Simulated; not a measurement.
# From J_ij to an ordering temperature, by hand: KMnAs

Given the computed couplings of KMnAs, work out by hand what they imply, and check the program's own numbers.

Calculated with an electronic-structure code; PBEsol; plane-wave spin-polarised DFT, collinear, default PAW files, exchange couplings from one run's states.

In doubt: couplings from runs with rigid moments are approximate, which bears on exchange couplings and what follows from them.

## (1) Set-up

The structure is tetragonal, space group P4/nmm (No. 129). Conventional cell: a = 4.372 Å, b = 4.372 Å, c = 7.975 Å, α = 90.00°, β = 90.00°, γ = 90.00°. Nearest to K lie 6 As at 3.40 to 4.13 Å and 4 Mn at 3.53 Å and 4 K at 3.94 Å. Mn has 4 As at 2.58 Å and 4 Mn at 3.09 Å and 4 K at 3.53 Å nearest. As has 4 Mn at 2.58 Å and 6 K at 3.40 to 4.13 Å and 4 As at 4.12 Å nearest. Farther neighbours are not listed.

## (2) What the run gave

input.yaml

```yaml
crystal:
  lattice:
    - [4.371867, 0.0, 0.0]
    - [0.0, 4.371867, 0.0]
    - [0.0, 0.0, 7.974631]
  atoms:
    - { symbol: K, position: [0.5, 0.0, 0.652858] }
    - { symbol: K, position: [0.0, 0.5, 0.347142] }
    - { symbol: Mn, position: [0.5, 0.5, 0.0], spin: 3.7 }
    - { symbol: Mn, position: [0.0, 0.0, 0.0], spin: -3.7 }
    - { symbol: As, position: [0.5, 0.0, 0.170735] }
    - { symbol: As, position: [0.0, 0.5, 0.829265] }
magnetization:
  spin_polarized: true
kpoints:
  mp_grid: { grid: [8, 8, 4] }
  band_path:
    path:
      - [0.0, 0.0, 0.0]
      - [0.0, 0.5, 0.0]
      - [0.5, 0.5, 0.0]
      - [0.0, 0.0, 0.0]
      - [0.0, 0.0, 0.5]
      - [0.0, 0.5, 0.5]
      - [0.5, 0.5, 0.5]
    npoints: 11
hamiltonian:
  xc: pbesol
scf:
  occupations: { method: fermi_dirac, width: 0.1 }
  lower_state_search: "off"
output:
  write_bands: true
  eigenstates:
    nscf_kmesh: { grid: [10, 10, 6] }
    top_band: c58
    exchange_couplings: { magnetic: [{ species: Mn }] }
checkpoint:
  read: ground.run
```

Run with:

```bash
$ dft run input.yaml --threads 4 --pin off --max-ram 8192MiB --backend cpu --events-out ev --progress --plain --runs-dir out
```

Numbers of over 12 decimals in the logs are rounded to 6 here.

The program printed:

```text
[...]
k-point 0 ↑: bands = [... 35 lower, 5.8681, 7.4145, 7.7035, 7.7035, 8.3121, 8.8221, 9.1778, 9.2131, ... 9 higher]
  k-point 1 ↑: bands = [... 35 lower, 5.8971, 7.1389, 7.7050, 7.7050, 8.6124, 8.7771, 9.1781, 9.6888, ... 9 higher]
  k-point 2 ↑: bands = [... 35 lower, 5.9223, 6.9687, 7.7065, 7.7065, 8.7855, 8.8014, 9.1784, 10.1310, ... 9 higher]
  k-point 44 ↓: bands = [... 35 lower, 5.7380, 5.7380, 6.3582, 6.4801, 8.5718, 8.5718, 9.0522, 9.1342, ... 9 higher]
[key lines of the parts left out:]
SCF converged after 3 iterations
Magnetization: -0.0000 μB (39.0000 up, 39.0000 down)
Free energy (F): -20397.443206 eV
Fermi energy:    8.050933 eV
```

Wall time 13 min (4 threads of Arm Neoverse V2, shared host); peak memory 3 GiB; 54 min of CPU time.

This run about the antiferromagnetic state, at constrained moments, gave the couplings below. The convention is E = −Σ J_ij e_i·e_j over ordered pairs of unit vectors, so every pair counts twice and J > 0 favours parallel moments. The Mn atoms that carry the moments see the same couplings, so one of them stands for all; s is +1 for neighbours whose moment is parallel in this state and −1 for opposed ones.

```tsv
distance (Å)	neighbours z	s	J (meV)
3.09	4	-1	-58.4
4.37	4	+1	-19
```

Shells beyond 4.37 Å are left out: from this cut on the running sum stays, over the next shells, within 2.5 % of the sum out to 11.1 Å, so closeness to the program's value is partly built in; the exercise shows the formula.

## (3) Mean-field temperature

Replace the neighbours of one spin by their thermal mean, ⟨e_j⟩ = s_j m ẑ. Since each pair enters the energy twice, the spin feels E = −h e_z with h = 2 J₀ m and J₀ = Σ z s J. A classical unit vector in this field has m = L(h/k_BT), and the Langevin function starts as L(x) ≈ x/3. A solution with m ≠ 0 first appears where 2 J₀/(3 k_BT) = 1.

| distance (Å) | z × s × J | term (meV) | running J₀ (meV) | 2 J₀/3k_B (K) |
| --- | --- | --- | --- | --- |
| 3.09 | 4 × (-1) × (-58.4) | 234 | 234 | 1807 |
| 4.37 | 4 × (+1) × (-19) | -76 | 158 | 1219 |

With k_B = 0.08617 meV/K: T = 2 × 157.6 / (3 × 0.08617) = 1219 K. The program, summing all shells, gives 1218 K.

## (4) A check against total energies

The energy of a collinear order is −Σ z s J a spin, with the signs s of that order. Summed by program over every pair out to 11.1 Å, against the free energies of self-consistent runs at a smearing of 0.1 eV (meV a magnetic atom, above «antiferro +−»; q in fractions of the reciprocal vectors of the smallest cell):

| typed order | from the couplings | self-consistent | largest moment (μB) |
| --- | --- | --- | --- |
| antiferro q=(1/2,1/2,0) +−+− | 79.9 | 132 | 3.68 |
| antiferro q=(0,1/2,0) +−+− | 158 | 189 | 3.69 |
| ferro ++ | 466 | 394 | 3.61 |

## (5) Summary of results

| Item | Value |
| --- | --- |
| J₀ from the table | 158 meV |
| mean-field temperature by hand | 1219 K |
| mean-field temperature of the program | 1218 K |

**Reading.** The table gives J₀ = 158 meV and a mean-field temperature of 1219 K, 0.066 % from the program's value. Summed by distance, the neighbours at 3.09 Å support the order most, with 234 meV. The negative terms, 1 of 2, work against the order and lower J₀ by 76 meV together. The couplings miss the energies of the other orders by up to 39 %; leaving out the last 1 Å of pairs moves the sums by up to 0.965 meV. Couplings as large as those listed do not join the spins in all three directions, so the real order hangs on weaker ones, and an isotropic model of layers or chains alone would not order above 0 K. Mean field leaves out fluctuations and overshoots; the program gave no Tyablikov temperature for this state.

**Limits.** Couplings at another state differ pair by pair by 33 % of their summed size (both at rigid moments); this tests the other formula, not the couplings tabled. In sibling runs with other settings (the kind of rotation; 1 of 1 at rigid moments) this order has 1221 K in mean field. This exercise is set only for crystals whose listed pairs give the program's mean-field value within 4 %, so that agreement is no test of the method. Temperatures are for classical spins of fixed length. The cell is a computed entry of a database, at its computed volume; whether it is the phase that this substance takes at low temperature was not checked, so the results belong to this structure alone. Left out of this account: 3 Monte Carlo runs that failed a check (kept pairs that miss the full mean field or do not join the spins in all directions, a cold end out of equilibrium, or a doubtful anisotropy). The program's own search for lower states was off in the run that this rests on.

[Logs and program files are shortened in this print: banners, set-up blocks, solver, clock and traceback lines can be left out without a mark of their own.]

[Logs are printed without paths, hosts, clocks, repeated set-up lines and the standing remarks that a program may print on its own settings, such as how far it seeks lower states.]

[Hosts, paths, dates, database ids (printed as entryN), source tags and the programs' standing remarks are cut or masked in the printed files.]

[Where a cell is said to come from a database of computed structures, the database is the Materials Project.]
